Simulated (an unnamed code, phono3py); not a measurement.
# SrCl2 (Fm-3m): thermal conductivity with phono3py, part 5 of 5

Wanted: the sensitivity of κ of SrCl2 to the choices of the transport step.

Experimental results on record:
- thermal conductivity 2.3 W/m/K near room temperature (given in “Predicting the lattice thermal conductivity of solids by solving the Boltzmann transport equation: AFLOW - AAPL an automated, accurate and efficient framework”, 2017, arXiv:1611.05481)

phono3py 4.10.0; DFT RPBE, scalar-relativistic, plane waves, PAW; PAW set soft_1; phono3py on the unnamed code's force constants.

So far, κ at 300 K (W/m/K): step 2 (relaxation-time solution) 0.958; step 17 (solver RTA with coherences (SMM19)) 1.20; step 18 (delta function Gaussian, sigma 0.01 THz) 0.956; step 19 (delta function Gaussian, sigma 0.1 THz) 0.949; step 21 (without dipole term) 0.951.

### 22. A changed mass, third order supercell 2×2×2, supercell 4×4×4

Changing one mass at fixed force constants separates the effect of mass from that of bonding.

File phono3py.yaml:

```yaml
phono3py:
  version: "4.10.0"
  frequency_unit_conversion_factor: 15.633302
  symmetry_tolerance: 1.00000e-05

physical_unit:
  atomic_mass: "AMU"
  length: "angstrom"

space_group:
  type: "Fm-3m"
  number: 225
  Hall_symbol: "-F 4 2 3"

primitive_matrix:
- [  1.000000000000000,  0.000000000000000,  0.000000000000000 ]
- [  0.000000000000000,  1.000000000000000,  0.000000000000000 ]
- [  0.000000000000000,  0.000000000000000,  1.000000000000000 ]

supercell_matrix:
- [   2,   0,   0 ]
- [   0,   2,   0 ]
- [   0,   0,   2 ]

# [primitive_cell block left out]
unit_cell:
  lattice:
  - [     0.000000000000000,     3.590910452700000,     3.590910452700000 ] # a
  - [     3.590910452700000,     0.000000000000000,     3.590910452700000 ] # b
  - [     3.590910452700000,     3.590910452700000,     0.000000000000000 ] # c
  points:
  - symbol: Sr # 1
    coordinates: [  0.000000000000000,  0.000000000000000,  0.000000000000000 ]
    mass: 87.620000
    reduced_to: 1
  - symbol: Cl # 2
    coordinates: [  0.250000000000000,  0.250000000000000,  0.250000000000000 ]
    mass: 35.450000
    reduced_to: 2
  - symbol: Cl # 3
    coordinates: [  0.750000000000000,  0.750000000000000,  0.750000000000000 ]
    mass: 35.450000
    reduced_to: 3

# [supercell block left out]
phonon_supercell_matrix:
- [   4,   0,   0 ]
- [   0,   4,   0 ]
- [   0,   0,   4 ]

# [phonon_primitive_cell block left out]
# [phonon_supercell block left out]
nac:
  born_effective_charge:
  - # 1 (Sr)
    - [  2.511665287173259,  0.000000000000000,  0.000000000000000 ]
    - [  0.000000000000000,  2.511665287173259,  0.000000000000000 ]
    - [  0.000000000000000,  0.000000000000000,  2.511665287173259 ]
  - # 2 (Cl)
    - [ -1.255832643586629,  0.000000000000000,  0.000000000000000 ]
    - [  0.000000000000000, -1.255832643586630,  0.000000000000000 ]
    - [  0.000000000000000,  0.000000000000000, -1.255832643586630 ]
  - # 3 (Cl)
    - [ -1.255832643586629,  0.000000000000000,  0.000000000000000 ]
    - [  0.000000000000000, -1.255832643586630,  0.000000000000000 ]
    - [  0.000000000000000,  0.000000000000000, -1.255832643586630 ]
  dielectric_constant:
    - [  2.742667496170113,  0.000000000000000,  0.000000000000000 ]
    - [  0.000000000000000,  2.742667496170113,  0.000000000000000 ]
    - [  0.000000000000000,  0.000000000000000,  2.742667496170113 ]
  unit_conversion_factor: 14.399645
```

Run with:

```sh
> phono3py phono3py.yaml --mesh 15 15 15 --br --mass 43.810 35.450 35.450 --ts 100 300 600
```

Output:

```text
[banner, memory and clock lines left out]
Rust backend (phonors) using rayon (8 threads).
Running in phono3py.load mode.
Spglib version 2.8.0
----------------------------- General settings -----------------------------
Run mode: conductivity-RTA
HDF5 data compression filter: gzip
Crystal structure was read from "phono3py.yaml".
Supercell (dim): [2 2 2]
Phonon supercell (dim-fc2): [4 4 4]
Primitive matrix:
  [1. 0. 0.]
  [0. 1. 0.]
  [0. 0. 1.]
Spacegroup: Fm-3m (225)
Use -v option to watch primitive cell, unit cell, and supercell structures.
NAC parameters were read from "phono3py.yaml".
fc3 was read from "fc3.hdf5".
fc2 was read from "fc2.hdf5".
----------------------------- Force constants ------------------------------
Max drift of fc3: -0.00000000 (xzx) -0.00000000 (xzx) -0.00000000 (xxz)
Max drift of fc2: 0.00000000 (xx) 0.00000000 (xx)
--------------------------- Calculation settings ---------------------------
Non-analytical term correction (NAC): True
NAC unit conversion factor:  14.39964
BZ integration: Tetrahedron-method
Temperature:  100.0  300.0  600.0
Cutoff frequency: 0.01
Mesh sampling: [ 15 15 15 ]
Generating grid system ... [ 15 15 15 ]
fc3-r2q-transformation over three atoms: True
--------------------------- Phonon calculations ----------------------------
  PRB 50, 13035(R) (1994), PRB 55, 10355 (1997)
  G-cutoff distance: 0.92, Number of G-points: 307, Lambda: 0.16
Running harmonic phonon calculations...
-------------------- Lattice thermal conductivity (RTA) --------------------
Running heat capacity calculations...
Running velocity calculations...
======================= Grid point 0 (1/120) =======================
q-point: ( 0.00  0.00  0.00)
Boundary mean free path (millimeter): 1000.000
Number of triplets: 120
Frequency     group velocity (x, y, z)     |gv|
  -0.000   (   0.000    0.000    0.000)    0.000
   0.000   (   0.000    0.000    0.000)    0.000
   0.000   (   0.000    0.000    0.000)    0.000
   3.860   (   0.000    0.000    0.000)    0.000
   3.860   (   0.000    0.000    0.000)    0.000
   3.860   (   0.000    0.000    0.000)    0.000
   4.769   (   0.000    0.000    0.000)    0.000
   4.769   (   0.000    0.000    0.000)    0.000
   4.769   (   0.000    0.000    0.000)    0.000
======================= Grid point 1 (2/120) =======================
q-point: ( 0.07  0.00  0.00)
Boundary mean free path (millimeter): 1000.000
Number of triplets: 344
Frequency     group velocity (x, y, z)     |gv|
   0.458   ( -16.376   16.376   16.376)   28.364
   0.458   ( -16.376   16.376   16.376)   28.364
   0.685   ( -24.401   24.401   24.401)   42.263
   3.858   (   0.161   -0.161   -0.161)    0.279
   3.858   (   0.161   -0.161   -0.161)    0.279
   4.755   (   1.022   -1.022   -1.022)    1.770
   4.755   (   1.022   -1.022   -1.022)    1.770
[...]
[117 grid points left out]
======================= Grid point 802 (120/120) =======================
q-point: (-0.27  0.47  0.20)
Boundary mean free path (millimeter): 1000.000
Number of triplets: 904
Frequency     group velocity (x, y, z)     |gv|
[...]
1.920   ( -12.794   -7.273    0.000)   14.716
   2.844   (   3.792    0.426   -0.000)    3.816
   3.819   (   0.757   29.718   -0.000)   29.728
   4.096   (  -4.062  -23.456    0.000)   23.806
   4.204   (   0.475   28.041   -0.000)   28.045
   4.485   (   3.112  -31.748    0.000)   31.900
   5.242   (   2.178    2.272   -0.000)    3.147
   5.554   (  -0.140   -1.394    0.000)    1.401
=================== End of collection of collisions ===================
----------- Thermal conductivity (W/m-k) with tetrahedron method -----------
#  T(K)        xx         yy         zz         yz         xz         xy
  100.0       4.218      4.218      4.218     -0.000     -0.000      0.000
  300.0       1.401      1.401      1.401     -0.000     -0.000      0.000
  600.0       0.701      0.701      0.701     -0.000     -0.000      0.000

Thermal conductivity related properties were written into
"kappa-m151515.hdf5".
Summary of calculation was written in "phono3py.yaml".
```

Wall time 7.7 s (8 threads of Arm Neoverse N1, shared host); peak memory 0.25 GiB; 44 s of CPU time.

This step gave:

| Quantity | Value |
| --- | --- |
| κ at 300 K | 1.401 W/m/K |
| κ xx, yy, zz at 300 K | 1.401, 1.401, 1.401 W/m/K |

W/m/K. Kappa, by row:

```tsv
T (K)	xx	yy	zz	yz	xz	xy
100	4.218	4.218	4.218	0	0	0
300	1.401	1.401	1.401	0	0	0
600	0.7014	0.7014	0.7014	0	0	0
```

Without isotope scattering in either run, κ at 300 K goes from 0.961 to 1.40 W/(m K).

### 23. Mass disorder, third order supercell 2×2×2, supercell 4×4×4

A typed mass variance takes the place of the natural one on the sites of one element, as a model of more or less disorder.

phono3py.yaml is that of step 22.

Run with:

```sh
> phono3py phono3py.yaml --mesh 15 15 15 --br --isotope --mv 6.1e-05 0.01 0.01 --ts 50 100 150 200 300 400 500 600 800
```

Output:

```text
[banner, memory and clock lines left out]
Rust backend (phonors) using rayon (8 threads).
Running in phono3py.load mode.
Spglib version 2.8.0
----------------------------- General settings -----------------------------
Run mode: conductivity-RTA
HDF5 data compression filter: gzip
Crystal structure was read from "phono3py.yaml".
Supercell (dim): [2 2 2]
Phonon supercell (dim-fc2): [4 4 4]
Primitive matrix:
  [1. 0. 0.]
  [0. 1. 0.]
  [0. 0. 1.]
Spacegroup: Fm-3m (225)
Use -v option to watch primitive cell, unit cell, and supercell structures.
NAC parameters were read from "phono3py.yaml".
fc3 was read from "fc3.hdf5".
fc2 was read from "fc2.hdf5".
----------------------------- Force constants ------------------------------
Max drift of fc3: -0.00000000 (xzx) -0.00000000 (xzx) -0.00000000 (xxz)
Max drift of fc2: 0.00000000 (xx) 0.00000000 (xx)
--------------------------- Calculation settings ---------------------------
Non-analytical term correction (NAC): True
NAC unit conversion factor:  14.39964
BZ integration: Tetrahedron-method
Temperature:  50.0  100.0  150.0  200.0  300.0 ... 800.0
Cutoff frequency: 0.01
Mesh sampling: [ 15 15 15 ]
Generating grid system ... [ 15 15 15 ]
fc3-r2q-transformation over three atoms: True
--------------------------- Phonon calculations ----------------------------
  PRB 50, 13035(R) (1994), PRB 55, 10355 (1997)
  G-cutoff distance: 0.92, Number of G-points: 307, Lambda: 0.16
Running harmonic phonon calculations...
-------------------- Lattice thermal conductivity (RTA) --------------------
Running heat capacity calculations...
Running velocity calculations...
Running isotope scattering calculations with tetrahedron method...
======================= Grid point 0 (1/120) =======================
q-point: ( 0.00  0.00  0.00)
Boundary mean free path (millimeter): 1000.000
Mass variance parameters: 6.10e-05 1.00e-02 1.00e-02
Number of triplets: 120
Frequency     group velocity (x, y, z)     |gv|
  -0.000   (   0.000    0.000    0.000)    0.000
  -0.000   (   0.000    0.000    0.000)    0.000
   0.000   (   0.000    0.000    0.000)    0.000
   3.208   (   0.000    0.000    0.000)    0.000
   3.208   (   0.000    0.000    0.000)    0.000
   3.208   (   0.000    0.000    0.000)    0.000
   4.769   (   0.000    0.000    0.000)    0.000
   4.769   (   0.000    0.000    0.000)    0.000
   4.769   (   0.000    0.000    0.000)    0.000
======================= Grid point 1 (2/120) =======================
q-point: ( 0.07  0.00  0.00)
Boundary mean free path (millimeter): 1000.000
Mass variance parameters: 6.10e-05 1.00e-02 1.00e-02
Number of triplets: 344
Frequency     group velocity (x, y, z)     |gv|
   0.389   ( -13.796   13.796   13.796)   23.896
   0.389   ( -13.796   13.796   13.796)   23.896
   0.583   ( -20.708   20.708   20.708)   35.867
   3.218   (  -0.678    0.678    0.678)    1.173
   3.218   (  -0.678    0.678    0.678)    1.173
   4.753   (   1.119   -1.119   -1.119)    1.938
   4.753   (   1.119   -1.119   -1.119)    1.938
[...]
[117 grid points left out]
======================= Grid point 802 (120/120) =======================
q-point: (-0.27  0.47  0.20)
Boundary mean free path (millimeter): 1000.000
Mass variance parameters: 6.10e-05 1.00e-02 1.00e-02
Number of triplets: 904
Frequency     group velocity (x, y, z)     |gv|
[...]
1.920   ( -12.707   -7.219    0.000)   14.614
   2.028   (   2.015    0.351   -0.000)    2.045
   2.976   (  -0.748   21.496   -0.000)   21.509
   3.165   (   1.474  -19.847    0.000)   19.902
   3.831   (   0.667   26.878   -0.000)   26.886
   4.090   (  -2.202  -25.456    0.000)   25.551
   5.207   (   2.228    2.268   -0.000)    3.179
   5.548   (   1.182   -1.844    0.000)    2.191
=================== End of collection of collisions ===================
----------- Thermal conductivity (W/m-k) with tetrahedron method -----------
#  T(K)        xx         yy         zz         yz         xz         xy
   50.0       5.518      5.518      5.518     -0.000     -0.000      0.000
  100.0       2.654      2.654      2.654     -0.000     -0.000      0.000
  150.0       1.794      1.794      1.794     -0.000     -0.000      0.000
  200.0       1.362      1.362      1.362     -0.000     -0.000      0.000
  300.0       0.922      0.922      0.922     -0.000     -0.000      0.000
  400.0       0.698      0.698      0.698     -0.000     -0.000      0.000
  500.0       0.561      0.561      0.561     -0.000     -0.000      0.000
  600.0       0.470      0.470      0.470     -0.000     -0.000      0.000
  800.0       0.354      0.354      0.354     -0.000     -0.000      0.000

Thermal conductivity related properties were written into
"kappa-m151515.hdf5".
Summary of calculation was written in "phono3py.yaml".
```

The job ended after 10 s (8 threads; peak memory 0.25 GiB; 60 s of CPU time).

Numbers from this step:

```
κ at 300 K            : 0.9219 W/m/K
κ xx, yy, zz at 300 K : 0.9219, 0.9219, 0.9219 W/m/K
```

W/m/K. Kappa, by row:

```tsv
T (K)	xx	yy	zz	yz	xz	xy
50	5.518	5.518	5.518	0	0	0
100	2.654	2.654	2.654	0	0	0
150	1.794	1.794	1.794	0	0	0
200	1.362	1.362	1.362	0	0	0
300	0.9219	0.9219	0.9219	0	0	0
400	0.6976	0.6976	0.6976	0	0	0
500	0.5612	0.5612	0.5612	0	0	0
600	0.4695	0.4695	0.4695	0	0	0
800	0.3539	0.3539	0.3539	0	0	0
```

κ at 300 K goes from 0.958 in the base run to 0.922 W/(m K).

### 24. A faulty attempt, third order supercell 2×2×2, supercell 4×4×4

This input was changed on purpose, to see how the program answers.

phono3py.yaml is that of step 23.

Run with:

```sh
> phono3py phono3py.yaml --mesh 7 7 7 --br --ts 1
```

Output:

```text
[banner, memory and clock lines left out]
Rust backend (phonors) using rayon (8 threads).
Running in phono3py.load mode.
Spglib version 2.8.0
----------------------------- General settings -----------------------------
Run mode: conductivity-RTA
HDF5 data compression filter: gzip
Crystal structure was read from "phono3py.yaml".
Supercell (dim): [2 2 2]
Phonon supercell (dim-fc2): [4 4 4]
Primitive matrix:
  [1. 0. 0.]
  [0. 1. 0.]
  [0. 0. 1.]
Spacegroup: Fm-3m (225)
Use -v option to watch primitive cell, unit cell, and supercell structures.
NAC parameters were read from "phono3py.yaml".
fc3 was read from "fc3.hdf5".
fc2 was read from "fc2.hdf5".
----------------------------- Force constants ------------------------------
Max drift of fc3: -0.00000000 (xzx) -0.00000000 (xzx) -0.00000000 (xxz)
Max drift of fc2: 0.00000000 (xx) 0.00000000 (xx)
--------------------------- Calculation settings ---------------------------
Non-analytical term correction (NAC): True
NAC unit conversion factor:  14.39964
BZ integration: Tetrahedron-method
Temperature:  1.0
Cutoff frequency: 0.01
Mesh sampling: [ 7 7 7 ]
Generating grid system ... [ 7 7 7 ]
fc3-r2q-transformation over three atoms: True
--------------------------- Phonon calculations ----------------------------
  PRB 50, 13035(R) (1994), PRB 55, 10355 (1997)
  G-cutoff distance: 0.92, Number of G-points: 307, Lambda: 0.16
Running harmonic phonon calculations...
-------------------- Lattice thermal conductivity (RTA) --------------------
Running heat capacity calculations...
Running velocity calculations...
======================= Grid point 0 (1/20) =======================
q-point: ( 0.00  0.00  0.00)
Boundary mean free path (millimeter): 1000.000
Number of triplets: 20
Frequency     group velocity (x, y, z)     |gv|
  -0.000   (   0.000    0.000    0.000)    0.000
  -0.000   (   0.000    0.000    0.000)    0.000
   0.000   (   0.000    0.000    0.000)    0.000
   3.208   (   0.000    0.000    0.000)    0.000
   3.208   (   0.000    0.000    0.000)    0.000
   3.208   (   0.000    0.000    0.000)    0.000
   4.769   (   0.000    0.000    0.000)    0.000
   4.769   (   0.000    0.000    0.000)    0.000
   4.769   (   0.000    0.000    0.000)    0.000
======================= Grid point 1 (2/20) =======================
q-point: ( 0.14  0.00  0.00)
Boundary mean free path (millimeter): 1000.000
Number of triplets: 44
Frequency     group velocity (x, y, z)     |gv|
   0.814   ( -12.751   12.751   12.751)   22.086
   0.814   ( -12.751   12.751   12.751)   22.086
   1.226   ( -19.565   19.565   19.565)   33.887
   3.253   (  -1.573    1.573    1.573)    2.725
   3.253   (  -1.573    1.573    1.573)    2.725
   4.697   (   2.422   -2.422   -2.422)    4.195
   4.697   (   2.422   -2.422   -2.422)    4.195
[...]
[17 grid points left out]
======================= Grid point 77 (20/20) =======================
q-point: (-0.29  0.43  0.14)
Boundary mean free path (millimeter): 1000.000
Number of triplets: 100
Frequency     group velocity (x, y, z)     |gv|
[...]
1.993   (   3.731    0.774   -0.000)    3.810
   2.175   ( -25.853   -7.961    0.000)   27.051
   2.885   (  -2.742   19.219   -0.000)   19.414
   3.231   (   3.751  -14.652    0.000)   15.125
   3.679   (   1.671   25.176   -0.000)   25.231
   4.254   (  -4.090  -23.576    0.000)   23.928
   5.149   (   5.299    4.898   -0.000)    7.216
   5.544   (   2.256   -3.519    0.000)    4.180
=================== End of collection of collisions ===================
----------- Thermal conductivity (W/m-k) with tetrahedron method -----------
#  T(K)        xx         yy         zz         yz         xz         xy
    1.0       0.002      0.002      0.002     -0.000     -0.000      0.000

Thermal conductivity related properties were written into
"kappa-m777.hdf5".
Summary of calculation was written in "phono3py.yaml".
```

Run time: 1.8 s. Hardware: 8 threads; peak memory 0.25 GiB; 2.4 s of CPU time.

The run finished. A setting was moved off its sound value on purpose, so it serves as a test and not as the result.

The fault put into the input: 1 K on a mesh that holds no mode populated at that temperature.

### 25. Outcome

| Quantity | Value |
| --- | --- |
| κ at 300 K, RTA, natural isotopes, mesh 15×15×15 | 0.958 W/m/K |
| κ at 300 K, RTA, pure, mesh 15×15×15 | 0.961 W/m/K |
| κ at 300 K, LBTE, mesh 15×15×15 | 0.972 W/m/K |
| κ at 300 K, with coherences, mesh 15×15×15 | 1.20 W/m/K |
| κ at 300 K, no dipole term, mesh 15×15×15 | 0.951 W/m/K |

In words: On these constants κ of SrCl2 at 300 K is 0.958 W/(m K) in the base run, by relaxation time; smearing and coherences move that between 0.949 and 1.20. The full solution gives 0.972 W/(m K) (phono3py, mesh 15×15×15). On the same constants and mesh the unnamed code's figure, which includes its coherence part, and phono3py's, which doesn't, differ by up to 39 %; with phono3py's own coherence part added, which is defined differently, the largest difference is 1.8 %. The last step of the mesh series (23 to 29) moves κ at 300 K by +1.7 %, while the coarsest mesh gives 50 % of the densest value. Normal processes make 45 % of the three-phonon scattering at 300 K, weighting modes by their heat capacity. A boundary length of 0.03 µm leaves 82 % of κ at 300 K. A boundary length of 0.3 µm leaves 97 % of κ at 300 K. Scaling the mass of Sr by 0.5 at fixed force constants, a model exercise, multiplies the isotope-free κ by 1.46. A mass variance of 0.01 on the Cl sites leaves 96 % of the base value. A measured thermal conductivity near room temperature is 2.3 W/m/K (arXiv:1611.05481); the calculated 0.972 W/m/K differs by -58 %. The relaxed cell is 9 % larger in volume than the database cell, which softens most phonons and usually lowers κ; no run here tested that. Missing scattering can't explain a value that is too low; the supercell, the cutoff, the meshes, the functional and the use of 0 K frequencies can. The PAW files were made for PBE and are used here under another functional, for which the program regenerates the frozen cores. The cell of these runs is 9 % larger in volume than the database cell; frequencies and all that rests on them shift with it.

[Logs are printed without paths, hosts, clocks, repeated set-up lines and the standing remarks that a program may print on its own settings, such as how far it seeks lower states.]

[Hosts, paths, dates, database ids (printed as entryN), source tags and the programs' standing remarks are cut or masked in the printed files.]

[A step with changed settings may run another functional than the one named; its input shows which.]

[Pressures of single members of a volume series are the stress at the run's cutoff; with an incomplete basis they can lie off −dE/dV of the same runs, and they are not shown converged.]
